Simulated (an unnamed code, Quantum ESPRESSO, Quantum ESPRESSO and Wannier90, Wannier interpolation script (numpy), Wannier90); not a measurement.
**LiHg: intrinsic spin Hall effect**

Wanted: a Wannier model of LiHg with spin–orbit coupling and its spin Hall conductivity.

Main program and level: Quantum ESPRESSO and Wannier90; PBE, plane waves, spinors with spin–orbit coupling; Wannier interpolation.

Most raw output is cut from this account.

The database entry behind the starting cell differs from later determinations by our own check (0.1 to 0.3 % short, probably kX units), so it need not match the best structure at ambient conditions.

### 1. The structure

The structure is cubic, space group Pm-3m (No. 221). Conventional cell: a = 3.287 Å, b = 3.287 Å, c = 3.287 Å, α = 90.00°, β = 90.00°, γ = 90.00°. Nearest to Li lie 8 Hg at 2.85 Å. Hg has 8 Li at 2.85 Å nearest. Farther neighbours are not listed.

The cell is taken from the Crystallography Open Database. 

### 2. Self-consistent run

A spin Hall current needs spin–orbit coupling here, so the states are spinors from the start. The run fixes the density and the energy scale for the windows of the Wannier step.

scf.in reads:

```
&control
  calculation = 'scf', prefix = 'w', outdir = './tmp', pseudo_dir = './pseudo'
/
&system
  ibrav = 0, nat = 2, ntyp = 2
  ecutwfc = 63
  occupations = 'smearing', smearing = 'fd', degauss = 0.003675
  nbnd = 39
  noncolin = .true., lspinorb = .true.
/
&electrons
  conv_thr = 1e-09, mixing_beta = 0.4, mixing_mode = 'plain', electron_maxstep = 100
/
CELL_PARAMETERS angstrom
 3.28700000 0.00000000 0.00000000
 0.00000000 3.28700000 0.00000000
 0.00000000 0.00000000 3.28700000
ATOMIC_SPECIES
 Li 1.0 Li.upf
 Hg 1.0 Hg.upf
ATOMIC_POSITIONS crystal
 Li 0.00000000 0.00000000 0.00000000
 Hg 0.50000000 0.50000000 0.50000000
K_POINTS automatic
 6 6 6 0 0 0
```

Launch:

```bash
OMP_NUM_THREADS=1 mpirun -n 2 pw.x -nk 2 -in scf.in > scf.out
```

Wall time 14 s (2 MPI ranks of Arm Neoverse V2, shared host).

Numbers from this step:

* Fermi energy: 11.27 eV

The run, held to time reversal, converged; its Fermi energy lies at 11.27 eV on this program's zero.

### 3. States along a path

A path that lies mostly off the mesh serves as the test of the interpolation.

bands.in reads:

```
&control
  calculation = 'bands', prefix = 'w', outdir = './tmp', pseudo_dir = './pseudo', verbosity = 'low'
/
&system
  ibrav = 0, nat = 2, ntyp = 2
  ecutwfc = 63
  occupations = 'smearing', smearing = 'fd', degauss = 0.003675
  nbnd = 39
  noncolin = .true., lspinorb = .true.
/
&electrons
  conv_thr = 1e-09, mixing_beta = 0.4, mixing_mode = 'plain', electron_maxstep = 100, diago_full_acc = .true.
/
CELL_PARAMETERS angstrom
 3.28700000 0.00000000 0.00000000
 0.00000000 3.28700000 0.00000000
 0.00000000 0.00000000 3.28700000
ATOMIC_SPECIES
 Li 1.0 Li.upf
 Hg 1.0 Hg.upf
ATOMIC_POSITIONS crystal
 Li 0.00000000 0.00000000 0.00000000
 Hg 0.50000000 0.50000000 0.50000000
K_POINTS crystal_b
6
 0.00000000 0.00000000 0.00000000 10
 0.00000000 0.50000000 0.00000000 10
 0.50000000 0.50000000 0.00000000 10
 0.00000000 0.00000000 0.00000000 10
 0.50000000 0.50000000 0.50000000 10
 0.00000000 0.50000000 0.00000000 10
```

Launch:

```bash
OMP_NUM_THREADS=1 mpirun -n 2 pw.x -nk 2 -in bands.in > bands.out
```

Run time: 25 s. Hardware: 2 MPI ranks.

### 4. Non-self-consistent run

This interface needs every point of a uniform mesh, without symmetry, and many empty states for the outer window.

nscf.in reads:

```
&control
  calculation = 'nscf', prefix = 'w', outdir = './tmp', pseudo_dir = './pseudo', verbosity = 'low'
/
&system
  ibrav = 0, nat = 2, ntyp = 2
  ecutwfc = 63
  occupations = 'smearing', smearing = 'fd', degauss = 0.003675
  nbnd = 64
  noncolin = .true., lspinorb = .true.
  nosym = .true., noinv = .true.
/
&electrons
  conv_thr = 1e-09, mixing_beta = 0.4, mixing_mode = 'plain', electron_maxstep = 100, diago_full_acc = .true.
/
CELL_PARAMETERS angstrom
 3.28700000 0.00000000 0.00000000
 0.00000000 3.28700000 0.00000000
 0.00000000 0.00000000 3.28700000
ATOMIC_SPECIES
 Li 1.0 Li.upf
 Hg 1.0 Hg.upf
ATOMIC_POSITIONS crystal
 Li 0.00000000 0.00000000 0.00000000
 Hg 0.50000000 0.50000000 0.50000000
K_POINTS crystal
64
 0.0000000000 0.0000000000 0.0000000000 0.01562500
 0.0000000000 0.0000000000 0.2500000000 0.01562500
 0.0000000000 0.0000000000 0.5000000000 0.01562500
 ... (the rest of the uniform mesh)
```

Launch:

```bash
OMP_NUM_THREADS=1 mpirun -n 2 pw.x -nk 2 -in nscf.in > nscf.out
```

Wall time 63 s (2 MPI ranks).

### 5. The interface to Wannier90

Overlaps between neighbouring points give spreads and the position operator; the spin matrices serve the spin current.

pw2wan.in reads:

```
&inputpp
  outdir = './tmp', prefix = 'w', seedname = 'w'
  write_mmn = .true., write_amn = .true., write_spn = .true., spn_formatted = .true.
/
```

Launch:

```bash
OMP_NUM_THREADS=1 mpirun -n 2 pw2wannier90.x -in pw2wan.in > pw2wannier90.out
```

The job ended after 19 s (2 MPI ranks; 38 s of CPU time).

### 6. Wannier90

The subspace is chosen for smoothness across the zone with the frozen states kept; with no localisation steps the functions are the projections of the trial orbitals on that subspace.

w.win reads:

```
num_wann = 26
num_bands = 54
exclude_bands = 1-10
dis_win_max = 40.04
dis_froz_max = 14.27
dis_num_iter = 100
dis_conv_tol = 1e-7
dis_mix_ratio = 0.8
num_iter = 0
conv_tol = 1e-6
conv_window = 4
num_print_cycles = 50
guiding_centres = true
spinors = true
spn_formatted = true
write_u_matrices = true
begin projections
f=0.000000,0.000000,0.000000:s;p
f=0.500000,0.500000,0.500000:s;p;d
end projections
begin unit_cell_cart
ang
 3.28700000 0.00000000 0.00000000
 0.00000000 3.28700000 0.00000000
 0.00000000 0.00000000 3.28700000
end unit_cell_cart
begin atoms_frac
Li 0.00000000 0.00000000 0.00000000
Hg 0.50000000 0.50000000 0.50000000
end atoms_frac
mp_grid = 4 4 4
begin kpoints
 0.0000000000 0.0000000000 0.0000000000
 0.0000000000 0.0000000000 0.2500000000
 0.0000000000 0.0000000000 0.5000000000
 ... (the rest of the uniform mesh)
end kpoints
```

Launch:

```bash
OMP_NUM_THREADS=1 mpirun -n 2 wannier90.x w > wannier90.out
```

Numbers from this step:

```
gauge-invariant spread : 21.65 Å²
diagonal spread        : 6.81e-4 Å²
off-diagonal spread    : 14.38 Å²
total spread           : 36.03 Å²
```

### 7. Check of the interpolation

Before any sum the model is held against the path.

w.win reads:

```
(the same file with)
geninterp = true
```

Launch:

```bash
OMP_NUM_THREADS=1 postw90.x w > geninterp.out
```

Wannier model against the run's bands. Electronic bands along the path, in eV, zero at the Fermi level; # counts the bands kept:

```csv
point,#5,#6,#7,#8,#9,#10,#11,#12
Γ,-6.00,-6.00,4.27,4.27,5.42,5.42,5.42,5.42
halfway,-6.14,-6.14,1.19,1.19,6.49,6.49,7.22,7.22
X,-4.51,-4.51,-2.59,-2.59,9.87,9.87,10.91,10.91
halfway,-4.09,-4.09,-1.88,-1.88,3.99,3.99,8.57,8.57
M,-1.81,-1.81,-1.52,-1.52,-0.80,-0.80,7.08,7.08
halfway,-6.17,-6.17,1.35,1.35,2.92,2.92,8.34,8.34
Γ,-6.00,-6.00,4.27,4.27,5.42,5.42,5.42,5.42
halfway,-5.53,-5.53,2.27,2.27,2.85,2.85,4.49,4.49
R,1.07,1.07,1.21,1.21,2.87,2.87,2.87,2.87
halfway,-3.45,-3.45,-0.94,-0.94,4.94,4.94,5.84,5.84
X,-4.51,-4.51,-2.59,-2.59,9.87,9.87,10.91,10.91
```

The same for DFT:

```csv
point,#5,#6,#7,#8,#9,#10,#11,#12
Γ,-6.00,-6.00,4.27,4.27,5.42,5.42,5.42,5.42
X,-4.51,-4.51,-2.59,-2.59,8.43,8.43,9.85,9.85
M,-1.81,-1.81,-1.52,-1.52,-0.80,-0.80,5.36,5.36
Γ,-6.00,-6.00,4.27,4.27,5.42,5.42,5.42,5.42
R,1.07,1.07,1.21,1.21,2.87,2.87,2.87,2.87
X,-4.51,-4.51,-2.59,-2.59,8.43,8.43,9.85,9.85
```

This step gave:

```yaml
miss_along_the_path_near_the_fermi_energy_r_m_s: 0.0755 eV
miss_along_the_path_near_the_fermi_energy_largest: 0.2345 eV
```

### 8. Berry-phase sums

Now the model is summed over the zone. Several meshes show the convergence; the finer ones use the symmetry of the state to skip equivalent points.

A script takes Wannier90's subspace and gauge as they are, with no iterations of its own, and reads the exact spin matrices. Pairs of states closer than 0.02 eV are damped in the spin and orbital sums (the key broadening serves the optics alone). Meshes are rounded to multiples of the Wannier mesh, and the results are averaged over the point group, which imposes its zeros and equalities. The key l_leaves_out drops the listed p shells from the orbital operator. 

berry.in reads:

```
seed = w
model = wannier90
reduce_mesh = true
fermi_energy = 11.27250
temperature = 100
threads = 2
electrons = 13
meshes = 28 28 28  64 64 64  96 96 96
outer_window = 2.53 40.04
frozen_window = 2.53 14.27
l_leaves_out = 2 4  # p shells of the metals
broadening = 0.05
```

Launch:

```bash
python berry.py berry.in
```

Run time: 37 s. Hardware: 2 threads; peak memory 0.21 GiB.

The model misses the run's bands near the Fermi energy by more than 50 meV r.m.s. or 400 meV, so its sums are not taken as properties.

Numbers from this step:

| Quantity | Value |
| --- | --- |
| least singular value of the projections | 0.3055 |
| miss along the path near the Fermi energy, r.m.s. | 0.0755 eV |
| miss along the path near the Fermi energy, largest | 0.2345 eV |

### 9. Spin Hall conductivity by postw90

postw90 gives one component by its own formula, as a check of size and sign.

w.win reads:

```
(the same file with)
berry = true
berry_task = shc
shc_method = qiao
berry_kmesh = 20 20 20
shc_alpha = 1
shc_beta = 2
shc_gamma = 3
kubo_adpt_smr = false
kubo_smr_fixed_en_width = 0.05
fermi_energy_min = 10.2725
fermi_energy_max = 12.2725
fermi_energy_step = 0.1
```

Launch:

```bash
OMP_NUM_THREADS=1 mpirun -n 2 postw90.x w > shc.out
```

T = 0 K, mesh [20, 20, 20]. Spin Hall conductivity, z:xy against shift of the Fermi energy, zero at the Fermi energy typed for the model:

```csv
shift of the Fermi energy (eV),"spin Hall conductivity, z:xy ((hbar/e) S/cm)"
-1.000,230
-0.900,248
-0.800,278
-0.700,269
-0.600,320
-0.500,314
-0.400,329
-0.300,333
-0.200,326
-0.100,276
0.000,304
0.100,290
0.200,280
0.300,268
0.400,298
0.500,254
0.600,269
0.700,244
0.800,234
0.900,215
1.000,197
```

The scan is centred on the Fermi energy typed for the model. At zero temperature and on this coarse mesh it is a rough check.

### 10. Results

- Hall conductivities: none obtained

What this shows: No Hall value is taken from this chain: the model missed its limits, as told above.

[Logs and program files are shortened in this print: banners, set-up blocks, solver, clock and traceback lines can be left out without a mark of their own.]

[Logs are printed without paths, hosts, clocks, repeated set-up lines and the standing remarks that a program may print on its own settings, such as how far it seeks lower states.]

[Hosts, paths, dates, database ids (printed as entryN), source tags and the programs' standing remarks are cut or masked in the printed files.]

[Where a cell is said to come from a database of computed structures, the database is the Materials Project.]

[Lattice constants of own cells that a recipe calls measured were typed without a cited source.]

[This study's Quantum ESPRESSO runs used version 7.5.]
